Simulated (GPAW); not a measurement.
**C: what the settings do to the optical spectrum**

Settings are changed, step by step, from a base run on C. The cell comes from an older database entry, whose edges can differ from later determinations, mostly by under a per cent.

Program: GPAW 26.7.0. Level of theory: DFT, PBE, plane-wave PAW (GPAW data sets), scalar-relativistic, RPA, optical limit. Results are calculated unless marked as measured.

The database entry behind the starting cell differs from later determinations by our own check (an axis about 1.2 % long against later determinations), so it need not match the best structure at ambient conditions.

### 1. Starting point

The structure is hexagonal, space group P6_3mc (No. 186). Conventional cell: a = 2.470 Å, b = 2.470 Å, c = 6.790 Å, α = 90.00°, β = 90.00°, γ = 120.00°. Nearest to C lie 3 C at 1.43 Å. C has 3 C at 1.43 Å nearest.

### 2. Ground state

First the ground state: is it a metal or has it a gap?

This step: DFT, PBE, plane-wave PAW (GPAW data sets), scalar-relativistic, ground state (GPAW 26.7.0).

Input file gs.py:

```python
from ase import Atoms
from ase.dft.bandgap import bandgap
from gpaw import GPAW, PW, FermiDirac

atoms = Atoms(['C', 'C', 'C', 'C'],
              cell=[[2.469999999972, 0.000000000000, 0.000000000000],
                    [-1.234999999986, 2.139082747324, 0.000000000000],
                    [0.000000000000, 0.000000000000, 6.790000000000]],
              scaled_positions=[[0.666666666667, 0.333333333333, 0.505000000000],
                                [0.333333333333, 0.666666666667, 0.005000000000],
                                [0.000000000000, 0.000000000000, 0.500000000000],
                                [0.000000000000, 0.000000000000, 0.000000000000]],
              pbc=[True, True, True])
atoms.calc = GPAW(mode=PW(450), xc='PBE', kpts={'size': (12, 12, 4), 'gamma': True},
                  occupations=FermiDirac(0.05), maxiter=150, txt='gs.txt')
print('energy (eV)', atoms.get_potential_energy())
print('Fermi level (eV)', atoms.calc.get_fermi_level())
print('valence electrons', atoms.calc.get_number_of_electrons())
print('gap (eV)', bandgap(atoms.calc, output=None)[0])
print('direct gap (eV)', bandgap(atoms.calc, direct=True, output=None)[0])
atoms.calc.write('gs.gpw')
```

Command:

```console
OMP_NUM_THREADS=1 python gs.py
```

Numbers of over 12 decimals in the logs are rounded to 6 here.

Output:

```text
__  _  _
 | _ |_)|_||  |
 |__||  | ||/\| - 26.7.0

Versions:
  Python: 3.12.14
  ASE:    3.29.0
  Numpy:  2.5.5
  Scipy:  1.18.1
  Libxc:  7.0.0

Input parameters:
  mode=PW(ecut=450.000000),
  kpts=MonkhorstPack(size=(12, 12, 4), gamma=True),
  maxiter=150,
  occupations=Occupations(name='fermi-dirac', width=0.05, fixmagmom=False),
  xc=XC(name='PBE')

Diagonalizing LCAO Hamiltonian
Converting LCAO to pw mode

[...]
| band index |      eig [eV] | occ [0-2] |
|          0 |       -13.583 |     2.000 |
|          1 |       -13.308 |     2.000 |
|          2 |        -2.408 |     2.000 |
[...]
|         12 |        14.348 |     0.000 |
|         13 |        16.334 |     0.000 |

No gap
No difference between direct/indirect transitions

--- standard output ---
energy (eV) -36.712647
Fermi level (eV) 6.011347
valence electrons 16.0
gap (eV) 0.0
direct gap (eV) 0.0
[key lines of the parts left out:]
Converged in 9 steps
Free energy:     -36.713845
dipole moment: (-4.887656, -8.465657, -26.139503)  # |e|*Ang
```

Run time: 16 s. Hardware: 1 thread of Arm Neoverse V1, shared host; peak memory 0.14 GiB.

Read-outs, printed or worked out from the files:

| Quantity | Value |
| --- | --- |
| energy | -36.71 eV |
| Fermi energy | 6.011 eV |
| electrons | 16 |

There are states at the Fermi level within the smearing, so the occupations stay smeared and the carriers get a Drude term.

### 3. Bands for the response

The response needs many more empty bands than the density does.

This step: DFT, PBE, plane-wave PAW (GPAW data sets), scalar-relativistic, bands at fixed density (GPAW 26.7.0).

Input file nscf.py:

```python
from ase.dft.bandgap import bandgap
from gpaw import GPAW, FermiDirac

calc = GPAW('gs.gpw').fixed_density(kpts={'size': (18, 18, 6), 'gamma': True}, nbands=34, convergence={'bands': 28},
                                    occupations=FermiDirac(0.05), txt='nscf.txt')
print('gap (eV)', bandgap(calc, output=None)[0])
print('direct gap (eV)', bandgap(calc, direct=True, output=None)[0])
print('top band over the Fermi level (eV)', min(calc.get_eigenvalues(kpt=k)[27] for k in range(len(calc.get_ibz_k_points()))) - calc.get_fermi_level())
calc.write('full.gpw', mode='all')
```

Command:

```console
OMP_NUM_THREADS=1 python nscf.py
```

Output:

```text
Diagonalizing LCAO Hamiltonian
Converting LCAO to pw mode
convergence criteria:
- Maximum integral of absolute [eigenst]ate change: 4e-08 eV^2 / valence electron
maximum number of iterations: 150

SCF iterations
|iter     |      energy | eigst |  dens |
|iter:   1||             | +2.88 |       |
|iter:   2||             | +1.35 |       |
|iter:   3||             | -0.36 |       |
[...]
|iter:   8||             | -5.99 |       |
|iter:   9||             | -6.97 |       |
|iter:  10||             | -7.57c|       |
SCF steps: 10
  __  _  _
 | _ |_)|_||  |
 |__||  | ||/\| - 26.7.0

Versions:
  Python: 3.12.14
  ASE:    3.29.0
  Numpy:  2.5.5
  Scipy:  1.18.1
  Libxc:  7.0.0

Input parameters:
  mode=PW(ecut=450.000000),
  convergence={'bands': 28},
  gpts=array([14, 14, 35]),
  kpts=MonkhorstPack(size=(18, 18, 6), gamma=True),
  maxiter=150,
  nbands=34,
  occupations=Occupations(name='fermi-dirac', width=0.05, fixmagmom=False),
  parallel={},
  xc=XC(name='PBE')

--- standard output ---
gap (eV) 0.0
direct gap (eV) 0.0
top band over the Fermi level (eV) 27.787922
```

Wall time 98 s (1 thread); peak memory 0.26 GiB.

### 4. Dielectric function, RPA

Transitions between filled and empty bands, summed over the zone, give the optical response, so mesh, band count and broadening shape it.

The induced potential is part of this response.

This step: DFT, PBE, plane-wave PAW (GPAW data sets), scalar-relativistic, RPA, optical limit (GPAW 26.7.0).

Input file df.py:

```python
from gpaw.response.df import DielectricFunction

df = DielectricFunction('full.gpw', frequencies={'type': 'nonlinear', 'domega0': 0.03, 'omega2': 8},
                        ecut=50,
                        eta=0.1,
                        nbands=28,
                        rate=0.1,
                        txt='df.txt')
for direction in ['x', 'z']:
    df.get_dielectric_function(xc='RPA', direction=direction, filename=f'df_{direction}.csv')
```

Command:

```console
OMP_NUM_THREADS=1 python df.py
```

Output:

```text
Using integrator: PointIntegrator
NonLinearFrequencyDescriptor(from 0.000 to 51.823 eV, 470 points)
Nonperiodic BCs:  [False False False]
Using integrator: PointIntegrator
NonLinearFrequencyDescriptor(from 0.000 to 51.823 eV, 470 points)
Nonperiodic BCs:  [False False False]
Using integrator: PointIntegrator

Calculating chi0 body with:
    Ground state adapter containing:
    Number of spins: 1
    Number of kpoints: 1944
    Number of irreducible kpoints: 202
    Number of completely occupied states: 6
    Number of partially occupied states: 10

[...]
Integral kind: spectral function wings

Calculating drude chi0 with:
    Number of frequency points:470
    Plasma frequency decay rate: 0.1 eV

    Ground state adapter containing:
    Number of spins: 1
    Number of kpoints: 1944
    Number of irreducible kpoints: 202
    Number of completely occupied states: 6
    Number of partially occupied states: 10

Symmetries of q_c:
    Direct symmetries (Uq -> q): 6
    Indirect symmetries (TUq -> q): 6
In total 12 allowed symmetries.

202 groups of equivalent kpoints. 89.609053% reduction.

Integral kind: intraband
Plasma frequency:
[[0.61+0.j 0.  -0.j 0.  +0.j]
 [0.  -0.j 0.61+0.j 0.  -0.j]
 [0.  -0.j 0.  -0.j 0.69+0.j]]
```

The job ended after 19 s (1 thread; peak memory 0.2 GiB).

The Im ε has structure finer than the step of the table below, so its rows give means over 0.5 eV, whole bins alone (the curve runs from 0.305 to 19.9 eV). Peaks (eV: height): E ∥ x 1.25: 21.1, 2.36: 11.4, 3.72: 14.2, 4.20: 15.1, 13.69: 9.86, 15.73: 6.08; E ∥ z 1.73: 0.984, 11.33: 6.21, 11.63: 5.08, 12.59: 4.81, 14.31: 2.13, 16.13: 4.39.

Sum at mesh points, not converged in k. Table of Im ε by photon energy; means over each step:

```csv
photon energy (eV),E ∥ x,E ∥ z
1.0,11.1,0.182
1.5,12.5,0.503
2.0,6.91,0.469
2.5,9.46,0.427
3.0,8.23,0.458
3.5,10.5,0.763
4.0,12.6,0.702
4.5,7.74,0.417
5.0,4.03,0.255
5.5,2.11,0.161
6.0,1.76,0.115
6.5,0.960,0.0881
7.0,0.812,0.0778
7.5,0.485,0.0683
8.0,0.429,0.0634
8.5,0.332,0.0714
9.0,0.241,0.0960
9.5,0.235,0.118
10.0,0.250,0.230
10.5,0.325,0.922
11.0,0.679,3.24
11.5,2.30,5.10
12.0,3.63,3.68
12.5,4.63,3.92
13.0,5.43,2.73
13.5,8.62,1.38
14.0,8.91,1.50
14.5,4.91,1.77
15.0,3.71,1.03
15.5,4.84,1.99
16.0,4.31,3.87
16.5,1.94,2.81
17.0,1.97,1.16
17.5,2.39,0.673
18.0,2.96,0.608
18.5,1.32,0.327
19.0,1.12,0.342
19.5,0.937,0.376
```

### 5. Tetrahedron sum

Another way to do the sum over the zone.

df.py, as its differences from that of step 4:

```diff
@@ -6,5 +6,6 @@
                         nbands=28,
+                        integrationmode='tetrahedron integration',
                         rate=0.1,
                         txt='df.txt')
-for direction in ['x', 'z']:
+for direction in ['x']:
     df.get_dielectric_function(xc='RPA', direction=direction, filename=f'df_{direction}.csv')
```

Command:

```console
OMP_NUM_THREADS=1 python df.py
```

Output:

```text
Using integrator: TetrahedronIntegrator
NonLinearFrequencyDescriptor(from 0.000 to 51.823 eV, 470 points)
Nonperiodic BCs:  [False False False]
Using integrator: TetrahedronIntegrator
NonLinearFrequencyDescriptor(from 0.000 to 51.823 eV, 470 points)
Nonperiodic BCs:  [False False False]
Using integrator: TetrahedronIntegrator

Calculating chi0 body with:
    Ground state adapter containing:
    Number of spins: 1
    Number of kpoints: 1944
    Number of irreducible kpoints: 202
    Number of completely occupied states: 6
    Number of partially occupied states: 10

[...]
In total 12 allowed symmetries.

202 groups of equivalent kpoints. 89.609053% reduction.

Calculating drude chi0 with:
    Number of frequency points:470
    Plasma frequency decay rate: 0.1 eV

    Ground state adapter containing:
    Number of spins: 1
    Number of kpoints: 1944
    Number of irreducible kpoints: 202
    Number of completely occupied states: 6
    Number of partially occupied states: 10

Symmetries of q_c:
    Direct symmetries (Uq -> q): 6
    Indirect symmetries (TUq -> q): 6
In total 12 allowed symmetries.

202 groups of equivalent kpoints. 89.609053% reduction.

Plasma frequency:
[[0.+0.j 0.+0.j 0.+0.j]
 [0.+0.j 0.+0.j 0.+0.j]
 [0.+0.j 0.+0.j 0.+0.j]]
```

Elapsed: 31 s, on 1 thread; peak memory 0.2 GiB.

The tetrahedron sum gives smoother curves; where it departs from the point sum, at least one of the two isn't converged on this mesh.

The Im ε has structure finer than the step of the table below, so its rows give means over 0.5 eV, whole bins alone (the curve runs from 0.305 to 19.9 eV). Peaks (eV: height): base run 1.25: 21.1, 2.36: 11.4, 3.72: 14.2, 4.20: 15.1, 13.69: 9.86, 15.73: 6.08; tetrahedron sum 4.11: 11.6, 13.86: 9.32.

The runs together. The Im ε by photon energy; means over each step:

```csv
photon energy (eV),base run,tetrahedron sum
1.0,11.1,0.316
1.5,12.5,2.02
2.0,6.91,4.76
2.5,9.46,6.55
3.0,8.23,7.08
3.5,10.5,8.51
4.0,12.6,11.1
4.5,7.74,9.09
5.0,4.03,5.67
5.5,2.11,3.84
6.0,1.76,2.76
6.5,0.960,2.05
7.0,0.812,1.55
7.5,0.485,1.18
8.0,0.429,0.924
8.5,0.332,0.736
9.0,0.241,0.597
9.5,0.235,0.508
10.0,0.250,0.479
10.5,0.325,0.544
11.0,0.679,0.799
11.5,2.30,2.15
12.0,3.63,3.42
12.5,4.63,4.16
13.0,5.43,5.02
13.5,8.62,7.47
14.0,8.91,8.56
14.5,4.91,6.04
15.0,3.71,4.91
15.5,4.84,4.17
16.0,4.31,3.75
16.5,1.94,3.22
17.0,1.97,2.81
17.5,2.39,2.37
18.0,2.96,2.08
18.5,1.32,1.79
19.0,1.12,1.51
19.5,0.937,1.32
```

### 6. A changed input

In this try the input is made faulty on purpose, to show what that does.

df.py, as its differences from that of step 5:

```diff
@@ -6,6 +6,5 @@
                         nbands=28,
-                        integrationmode='tetrahedron integration',
                         rate=0.1,
                         txt='df.txt')
-for direction in ['x']:
+for direction in ['w']:
     df.get_dielectric_function(xc='RPA', direction=direction, filename=f'df_{direction}.csv')
```

Command:

```console
OMP_NUM_THREADS=1 python df.py
```

Output:

```text
Using integrator: PointIntegrator
NonLinearFrequencyDescriptor(from 0.000 to 51.823 eV, 470 points)
Nonperiodic BCs:  [False False False]
Using integrator: PointIntegrator
NonLinearFrequencyDescriptor(from 0.000 to 51.823 eV, 470 points)
Nonperiodic BCs:  [False False False]
Using integrator: PointIntegrator

Calculating chi0 body with:
    Ground state adapter containing:
    Number of spins: 1
    Number of kpoints: 1944
    Number of irreducible kpoints: 202
    Number of completely occupied states: 6
    Number of partially occupied states: 10

    Linear response parametrization:
    q_c: [0.0, 0.0, 0.0]
    Number of frequency points: 470
    Planewave cutoff: 50.0
    Number of bands: 28
    Number of planewaves: 37
    Broadening (eta): 0.1

Integrating chi0 body.

Symmetries of q_c:
    Direct symmetries (Uq -> q): 6
    Indirect symmetries (TUq -> q): 6
In total 12 allowed symmetries.

202 groups of equivalent kpoints. 89.609053% reduction.

Integral kind: spectral function

Calculating chi0 optical extensions with:
    Ground state adapter containing:
    Number of spins: 1
    Number of kpoints: 1944
    Number of irreducible kpoints: 202
    Number of completely occupied states: 6
    Number of partially occupied states: 10

    Linear response parametrization:
    Number of frequency points: 470
    Planewave cutoff: 50.0
    Number of bands: 28
    Number of planewaves: 37
    Broadening (eta): 0.1
Integrating chi0 head and wings.

Symmetries of q_c:
    Direct symmetries (Uq -> q): 6
    Indirect symmetries (TUq -> q): 6
In total 12 allowed symmetries.

202 groups of equivalent kpoints. 89.609053% reduction.

Integral kind: spectral function wings

Calculating drude chi0 with:
    Number of frequency points:470
    Plasma frequency decay rate: 0.1 eV

    Ground state adapter containing:
    Number of spins: 1
    Number of kpoints: 1944
    Number of irreducible kpoints: 202
    Number of completely occupied states: 6
    Number of partially occupied states: 10

Symmetries of q_c:
    Direct symmetries (Uq -> q): 6
    Indirect symmetries (TUq -> q): 6
In total 12 allowed symmetries.

202 groups of equivalent kpoints. 89.609053% reduction.

Integral kind: intraband
Plasma frequency:
[[0.61+0.j 0.  -0.j 0.  +0.j]
 [0.  -0.j 0.61+0.j 0.  -0.j]
 [0.  -0.j 0.  -0.j 0.69+0.j]]

--- standard output ---
[traceback left out]
KeyError: 'w'
```

Elapsed: 18 s, on 1 thread; peak memory 0.2 GiB.

The run ended with an error.

The fault put into the input: a direction that is no axis.

The cure is to go back to the base run's input.

### 7. Fewer bands

How many empty bands does the window need?

df.py, as its differences from that of step 6:

```diff
@@ -5,6 +5,6 @@
                         eta=0.1,
-                        nbands=28,
+                        nbands=14,
                         rate=0.1,
                         txt='df.txt')
-for direction in ['w']:
+for direction in ['x']:
     df.get_dielectric_function(xc='RPA', direction=direction, filename=f'df_{direction}.csv')
```

Command:

```console
OMP_NUM_THREADS=1 python df.py
```

Output:

```text
Using integrator: PointIntegrator
NonLinearFrequencyDescriptor(from 0.000 to 33.644 eV, 410 points)
Nonperiodic BCs:  [False False False]
Using integrator: PointIntegrator
NonLinearFrequencyDescriptor(from 0.000 to 33.644 eV, 410 points)
Nonperiodic BCs:  [False False False]
Using integrator: PointIntegrator

Calculating chi0 body with:
    Ground state adapter containing:
    Number of spins: 1
    Number of kpoints: 1944
    Number of irreducible kpoints: 202
    Number of completely occupied states: 6
    Number of partially occupied states: 10

[...]
Integral kind: spectral function wings

Calculating drude chi0 with:
    Number of frequency points:410
    Plasma frequency decay rate: 0.1 eV

    Ground state adapter containing:
    Number of spins: 1
    Number of kpoints: 1944
    Number of irreducible kpoints: 202
    Number of completely occupied states: 6
    Number of partially occupied states: 10

Symmetries of q_c:
    Direct symmetries (Uq -> q): 6
    Indirect symmetries (TUq -> q): 6
In total 12 allowed symmetries.

202 groups of equivalent kpoints. 89.609053% reduction.

Integral kind: intraband
Plasma frequency:
[[0.61+0.j 0.  -0.j 0.  +0.j]
 [0.  -0.j 0.61+0.j 0.  -0.j]
 [0.  -0.j 0.  -0.j 0.69+0.j]]
```

The job ended after 11 s (1 thread; peak memory 0.19 GiB).

Numbers from this step:

- centre of weight of the strongest loss peak in the window: 7.206 eV

The runs together. The Im ε by photon energy; read off at these points:

```csv
photon energy (eV),base run,fewer bands
0.50,45.5,45.5
1.00,7.37,7.37
1.25,21.0,21.0
1.50,12.3,12.3
2.00,5.54,5.54
2.36,11.4,11.4
2.50,9.11,9.11
3.00,8.69,8.69
3.50,11.0,11.0
3.72,14.1,14.1
4.00,10.4,10.4
4.20,15.1,15.1
4.50,6.49,6.50
5.00,4.57,4.58
5.50,2.07,2.07
6.00,1.84,1.84
6.50,0.949,0.950
7.00,0.859,0.860
7.50,0.437,0.436
8.00,0.418,0.417
8.50,0.345,0.343
9.00,0.244,0.241
9.50,0.254,0.250
10.00,0.262,0.256
10.50,0.312,0.304
11.00,0.562,0.547
11.50,2.31,2.26
12.00,4.14,-
12.50,5.16,-
13.00,5.20,-
13.50,8.78,-
13.69,9.83,-
14.00,9.16,-
14.50,4.30,-
15.00,3.48,-
15.50,4.52,-
16.00,4.36,-
16.50,1.79,-
17.00,1.84,-
17.50,2.40,-
18.00,3.13,-
18.50,1.04,-
19.00,1.16,-
19.50,0.904,-
```

### 8. Outcome

What this shows: The carriers' damping of 0.1 eV is typed, not computed; it shapes the response at the lowest energies. GPAW's carrier term has the form −ωp²/(ω + i·rate)², which damps like twice the rate and fails at low energy, so the curves leave the lowest energies out. In the base run the sum runs over mesh points 0.16 Å⁻¹ apart with no interpolation, so peaks are partly noise of the mesh, and the Drude plasma energy, a sum over the Fermi surface, isn't converged.

[Machine, clock and banner lines and Python warnings are left out of the logs.]

[Logs are printed without paths, hosts, clocks, repeated set-up lines and the standing remarks that a program may print on its own settings, such as how far it seeks lower states.]

[Hosts, paths, dates, database ids (printed as entryN), source tags and the programs' standing remarks are cut or masked in the printed files.]
